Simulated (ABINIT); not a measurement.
# SnSe2 (P-3m1): G0W0 on several meshes in ABINIT, part 2 of 2

Wanted: mesh dependence and cost of G0W0 for SnSe2 (P-3m1).

ABINIT 10.8.3; LDA and many-body steps on it, plane waves. Known limits of the many-body steps: not at the basis limit; mesh may overstate the screening; no spin-orbit coupling; coarse k mesh.

So far. Step 4 (3×3×2): The gap on the mesh goes from 0.88 eV to 1.52 eV, a correction of +0.65 eV. Step 5 (Empty states on the mesh, 3×3×4 mesh, 122 bands): On this mesh the gap is 0.876 eV.

## Step 7: 3×3×4

This step: G0W0 on LDA, plane waves, norm-conserving pseudopotentials.

The input, run.abi:

```
acell 3*1.0 Angstrom
rprim 
  3.810999999987 0.000000000003 0.000000000000
  -1.905499999996 3.300422813810 0.000000000000
  0.000000000000 0.000000000000 6.136000000000
ntypat 2
znucl 50 34
natom 3
typat 1 2 2
xred 
  0.000000000000 0.000000000000 0.000000000000
  0.333333333333 0.666666666667 0.249000000000
  0.666666666667 0.333333333333 0.751000000000
pp_dirpath "pseudos"
pseudos "Sn.upf, Se.upf"
ecut 48
ngkpt 3 3 4
nshiftk 1
shiftk 0 0 0
kptopt 1
chksymbreak 0
istwfk *1
occopt 1
irdwfk 1
optdriver 4
nband 112
gwcalctyp 0
ecutsigx 48
symsigma 1
nkptgw 2
kptgw 
  0.0000000000 0.0000000000 0.0000000000
  0.0000000000 0.0000000000 0.5000000000
bdgw 
  33 37
  34 37
ecuteps 3.43
irdscr 1
ppmodel 1
indata_prefix "in"
outdata_prefix "out"
tmpdata_prefix "tmp"
```

The run is started by

```sh
OMP_NUM_THREADS=1 mpirun -n 8 abinit run.abi > log
```

Numbers of over 12 decimals in the logs are rounded to 6 here.

Output:

```text
.Version 10.8.3 of ABINIT. v10.8.2 released Aug 2026.

 Symmetries : space group P-3 m 1 (#164); Bravais hP (primitive hexag.)
[... echo of the input left out ...]
== DATASET  1 ==================================================================
-   mpi_nproc: 8, omp_nthreads: 1 (-1 if OMP is not activated)

--- !DatasetInfo
iteration_state: {dtset: 1, }
dimensions: {natom: 3, nkpt: 10, mband: 112, nsppol: 1, nspinor: 1, nspden: 1, mpw: 8310, }
cutoff_energies: {ecut:  48.0, pawecutdg:  -1.0, }
electrons: {nelect:   7.00000000E+01, charge:   0.00000000E+00, occopt:   1.00000000E+00, tsmear:   1.00000000E-02, }

 SIGMA: Calculation of the GW corrections

 Based on a program developped by R.W. Godby, V. Olevano, G. Onida, and L. Reining.
 Incorporated in ABINIT by V. Olevano, G.-M. Rignanese, and M. Torrent.
.Using double precision arithmetic ; gwpc =  8

[... cell and pseudopotentials left out ...]
--------------------------------------------------------------------------------

 ==== K-mesh for the wavefunctions ====
 Number of points in the irreducible wedge :    10
[... list of points left out ...]
 Together with 12 symmetry operations and time-reversal symmetry
 yields    36 points in the full Brillouin Zone.

 ==== Q-mesh for screening function ====
 Number of points in the irreducible wedge :    10
[... list of points left out ...]
 Together with 12 symmetry operations and time-reversal symmetry
 yields    36 points in the full Brillouin Zone.

 vcoul_init : cutoff-mode = AUXILIARY_FUNCTION
 q-points for optical limit:   1
     1)      0.000010    0.000020    0.000030
 setmesh: FFT mesh size selected  =    40x   40x   75
          total number of points  =       120000

 Number of electrons calculated from density =   70.0000; Expected =   70.0000
[...]
number of omega for Sigma on real axis              0
 max omega for Sigma on real axis  [eV]           0.00
 zcut for avoiding poles [eV]                     0.10

 EPSILON^-1 parameters (SCR file):
 dimension of the eps^-1 matrix on file            147
 dimension of the eps^-1 matrix used               147
 number of plane-waves for wavefunctions          8305
 number of bands                                   112
 number of q-points in IBZ                          10
 number of frequencies                               2
 number of real frequencies                          1
 number of imag frequencies                          1

 matrix elements of self-energy operator (all in [eV])

 Perturbative Calculation

--- !SelfEnergy_ee
iteration_state: {dtset: 1, }
kpoint     : [   0.000,    0.000,    0.000, ]
spin       : 1
KS_gap     :    0.876
QP_gap     :    1.595
Delta_QP_KS:    0.719
data: !SigmaeeData |
     Band     E0 <VxcDFT>   SigX SigC(E0)      Z dSigC/dE  Sig(E)    E-E0       E
       33   4.911 -15.016 -16.632   2.004   0.792  -0.263 -14.709   0.307   5.218
       34   4.911 -15.016 -16.632   2.004   0.792  -0.263 -14.709   0.307   5.218
       35   5.285 -15.105 -16.143   1.530   0.797  -0.255 -14.713   0.392   5.677
[...]
--- !SelfEnergy_ee
iteration_state: {dtset: 1, }
kpoint     : [   0.000,    0.000,    0.500, ]
spin       : 1
KS_gap     :    2.538
QP_gap     :    3.445
Delta_QP_KS:    0.907
data: !SigmaeeData |
     Band     E0 <VxcDFT>   SigX SigC(E0)      Z dSigC/dE  Sig(E)    E-E0       E
[...]
36   7.605 -15.183 -10.573  -3.077   0.804  -0.244 -13.951   1.232   8.837
       37   8.046 -12.337  -7.434  -3.777   0.818  -0.223 -11.417   0.920   8.967

== END DATASET(S) ==============================================================
================================================================================

 -outvars: echo values of variables after computation  --------
           etotal      0.0000000000E+00
            nband         112
             nkpt          10
          spgroup         164
 [... the other variables as echoed above ...]

 Calculation completed.
```

Elapsed: 5.2 s, on 8 MPI ranks of Arm Neoverse V2, shared host; peak memory 1.9 GiB.

Numbers from this step:

| Property | Result |
| --- | --- |
| G0W0 gap on the points computed | 1.595 eV |
| starting gap on the mesh | 0.8757 eV |
| k of the valence top | 0, 0, 0 |
| k of the conduction bottom | 0, 0, 0 |
| Z at the valence top | 0.797 |
| Z at the conduction bottom | 0.814 |
| least direct G0W0 gap on the computed points | 1.595 eV |

Against G0W0 in ABINIT (3×3×2 mesh, 112 bands, screening to 93.3 eV, Godby-Needs plasmon pole), the gap moves by +0.073 eV.

## Step 8: Empty states on the mesh, 6×6×4 mesh, 122 bands

This step: DFT, LDA, plane waves, norm-conserving pseudopotentials.

run.abi: that of step 7 with these lines changed.

```diff
@@ -16,3 +16,3 @@
 ecut 48
-ngkpt 3 3 4
+ngkpt 6 6 4
 nshiftk 1
@@ -21,20 +21,10 @@
 chksymbreak 0
+iscf -2
+irdden 1
 istwfk *1
-occopt 1
-irdwfk 1
-optdriver 4
-nband 112
-gwcalctyp 0
-ecutsigx 48
-symsigma 1
-nkptgw 2
-kptgw 
-  0.0000000000 0.0000000000 0.0000000000
-  0.0000000000 0.0000000000 0.5000000000
-bdgw 
-  33 37
-  34 37
-ecuteps 3.43
-irdscr 1
-ppmodel 1
+nband 122
+nbdbuf 10
+tolwfr 1e-09
+nstep 60
+prtvol 0
 indata_prefix "in"
```

Output:

```text
.Version 10.8.3 of ABINIT. v10.8.2 released Aug 2026.

 Symmetries : space group P-3 m 1 (#164); Bravais hP (primitive hexag.)
[... echo of the input left out ...]
== DATASET  1 ==================================================================
-   mpi_nproc: 8, omp_nthreads: 1 (-1 if OMP is not activated)

--- !DatasetInfo
iteration_state: {dtset: 1, }
dimensions: {natom: 3, nkpt: 24, mband: 122, nsppol: 1, nspinor: 1, nspden: 1, mpw: 8310, }
cutoff_energies: {ecut:  48.0, pawecutdg:  -1.0, }
[...]
1.90664    1.90664    1.93495    1.95264    1.95264    1.95983    1.96104    1.96104
   2.06110    2.06110    2.06191    2.07741    2.07741    2.11879    2.15073    2.15125
   2.15380    2.16319
 prteigrs : prtvol=0 or 1, do not print more k-points.

== END DATASET(S) ==============================================================
================================================================================

 -outvars: echo values of variables after computation  --------
            nband         122
             nkpt          24
          spgroup         164
 [... the other variables as echoed above ...]

 Calculation completed.
```

Wall time 79 s (8 MPI ranks); peak memory 1.1 GiB; 11 min of CPU time.

Numbers from this step:

- gap: 0.6852 eV
- k of the valence top: 0, 0, 0
- k of the conduction bottom: 0.5, 0, 0.25
- least direct gap: 0.8757 eV
- k points computed: 24
- lowest point of the top converged band, above the valence top: 48.08 eV

On this mesh the gap is 0.685 eV.

## Step 9: Screening, 6×6×4 mesh, 112 bands, screening to 93.3 eV

This step: RPA screening on LDA, plane waves, norm-conserving pseudopotentials.

run.abi: that of step 8 with these lines changed.

```diff
@@ -21,10 +21,11 @@
 chksymbreak 0
-iscf -2
-irdden 1
 istwfk *1
-nband 122
-nbdbuf 10
-tolwfr 1e-09
-nstep 60
-prtvol 0
+occopt 1
+irdwfk 1
+optdriver 3
+nband 112
+ecuteps 3.43
+inclvkb 2
+awtr 1
+symchi 1
 indata_prefix "in"
```

Output:

```text
.Version 10.8.3 of ABINIT. v10.8.2 released Aug 2026.

 Symmetries : space group P-3 m 1 (#164); Bravais hP (primitive hexag.)
[... echo of the input left out ...]
== DATASET  1 ==================================================================
-   mpi_nproc: 8, omp_nthreads: 1 (-1 if OMP is not activated)

--- !DatasetInfo
iteration_state: {dtset: 1, }
dimensions: {natom: 3, nkpt: 24, mband: 112, nsppol: 1, nspinor: 1, nspden: 1, mpw: 8310, }
cutoff_energies: {ecut:  48.0, pawecutdg:  -1.0, }
[...]
--------------------------------------------------------------------------------
[... chi0 elements left out ...]
 For q-point:  0.000010 0.000020 0.000030
  dielectric constant =  12.9540
  dielectric constant without local fields =  14.8521

  Average fulfillment of the sum rule on Im[epsilon] for q-point    1 :     32.84  [%]
[... wings left out ...]
  q-point number  2        q = ( 0.166667, 0.000000, 0.000000) [r.l.u.]
--------------------------------------------------------------------------------
[... chi0 elements left out ...]
  Average fulfillment of the sum rule on Im[epsilon] for q-point    2 :     39.01  [%]

 [... 22 further q-points ...]
```

Wall time 5.5 min (8 MPI ranks); peak memory 5.7 GiB; 44 min of CPU time.

This step gave:

```
ε∞ with local fields, on this mesh, along the program's q direction : 12.95
the same without local fields                                       : 14.85
plasma frequency                                                    : 35.36 eV
plane waves in the screening matrix                                 : 147
```

## Step 10: 6×6×4

This step: G0W0 on LDA, plane waves, norm-conserving pseudopotentials.

run.abi: that of step 9 with these lines changed.

```diff
@@ -24,8 +24,23 @@
 irdwfk 1
-optdriver 3
+optdriver 4
 nband 112
+gwcalctyp 0
+ecutsigx 48
+symsigma 1
+nkptgw 5
+kptgw 
+  0.0000000000 0.0000000000 0.0000000000
+  0.5000000000 0.0000000000 0.2500000000
+  0.5000000000 0.0000000000 0.0000000000
+  0.0000000000 0.0000000000 0.5000000000
+  0.5000000000 0.0000000000 0.5000000000
+bdgw 
+  33 37
+  34 37
+  34 37
+  34 37
+  34 37
 ecuteps 3.43
-inclvkb 2
-awtr 1
-symchi 1
+irdscr 1
+ppmodel 1
 indata_prefix "in"
```

Output:

```text
.Version 10.8.3 of ABINIT. v10.8.2 released Aug 2026.

 Symmetries : space group P-3 m 1 (#164); Bravais hP (primitive hexag.)
[... echo of the input left out ...]
== DATASET  1 ==================================================================
-   mpi_nproc: 8, omp_nthreads: 1 (-1 if OMP is not activated)

--- !DatasetInfo
iteration_state: {dtset: 1, }
dimensions: {natom: 3, nkpt: 24, mband: 112, nsppol: 1, nspinor: 1, nspden: 1, mpw: 8310, }
cutoff_energies: {ecut:  48.0, pawecutdg:  -1.0, }
[...]
Band     E0 <VxcDFT>   SigX SigC(E0)      Z dSigC/dE  Sig(E)    E-E0       E
[...]
36   6.035 -13.822 -10.462  -2.420   0.801  -0.249 -13.069   0.753   6.788
       37   9.413 -11.671  -7.115  -3.733   0.810  -0.235 -11.004   0.666  10.080

== END DATASET(S) ==============================================================
================================================================================

 -outvars: echo values of variables after computation  --------
           etotal      0.0000000000E+00
            nband         112
             nkpt          24
          spgroup         164
 [... the other variables as echoed above ...]

 Calculation completed.
```

Elapsed: 26 s, on 8 MPI ranks; peak memory 3.9 GiB; 3.5 min of CPU time.

This step gave:

```
G0W0 gap on the mesh                         : 1.282 eV
starting gap on the mesh                     : 0.6852 eV
k of the valence top                         : 0, 0, 0
k of the conduction bottom                   : 0.5, 0, 0.25
least direct G0W0 gap on the computed points : 1.624 eV
```

Against G0W0 in ABINIT (3×3×2 mesh, 112 bands, screening to 93.3 eV, Godby-Needs plasmon pole), the gap moves by −0.240 eV.

## Step 11: The runs together

Times are wall times on 8 MPI ranks of Arm Neoverse V2, shared host, good to a factor of about two. A run's time includes the screening step that it read.

| run | mesh | bands | screening cutoff (eV) | DFT gap (eV) | gap on the mesh (eV) | direct (eV) | ε∞ used | time |
| --- | --- | --- | --- | --- | --- | --- | --- | --- |
| 3×3×2 | 3×3×2 | 112 | 93.3 | 0.876 | 1.522 | 1.522 | 25.73 | 24 s |
| 3×3×4 | 3×3×4 | 112 | 93.3 | 0.876 | 1.595 | 1.595 | 22.38 | 51 s |
| 6×6×4 | 6×6×4 | 112 | 93.3 | 0.685 | 1.282 | 1.624 | 12.95 | 5.9 min |

## Step 12: Summary of results

```yaml
3x3x2: 1.522 eV
3x3x4: 1.595 eV
6x6x4: 1.282 eV
known_limits: not at the basis limit; mesh may overstate the screening; no spin-orbit coupling; coarse k mesh
```

3×3×4: +0.073 eV against 3×3×2. 6×6×4: −0.240 eV against 3×3×2, −0.190 eV of it in the start. Bands and cutoff are finite, so the gap is not at the basis limit. The miss can reach some tenths of an eV and take either sign; the mesh is an error of its own. A denser mesh or path gives a starting gap of 0.60 eV: the GW mesh misses a band edge, so its gaps are not the fundamental one. The 3×3×2 mesh is coarse for this cell, which bears on the long-range parts of exchange and screening. For the LDA start: The RPA ε∞ on this mesh reaches over 25; with a narrow direct gap a coarse mesh can overstate it, and the correction is then too small. The many-body steps are scalar-relativistic: spin-orbit coupling is not in them.

[Paths, hosts, dates, memory and timing lines, banners, echoed tables and standing remarks are left out of the program output.]

[Logs are printed without paths, hosts, clocks, repeated set-up lines and the standing remarks that a program may print on its own settings, such as how far it seeks lower states.]

[Runs of the session that timed out or met a known fault of the program may be left out.]

[Hosts, paths, dates, database ids (printed as entryN), source tags and the programs' standing remarks are cut or masked in the printed files.]

[G0W0 gaps are taken among the corrected bands and points alone; a level outside them can change the order at an edge.]

[Where the unnamed code stands beside ABINIT at settings called matched, ABINIT's density can come from a denser mesh and the files from another edition; pairs whose starting gaps differed by over 0.03 eV were left out, so agreement reads better than it is.]
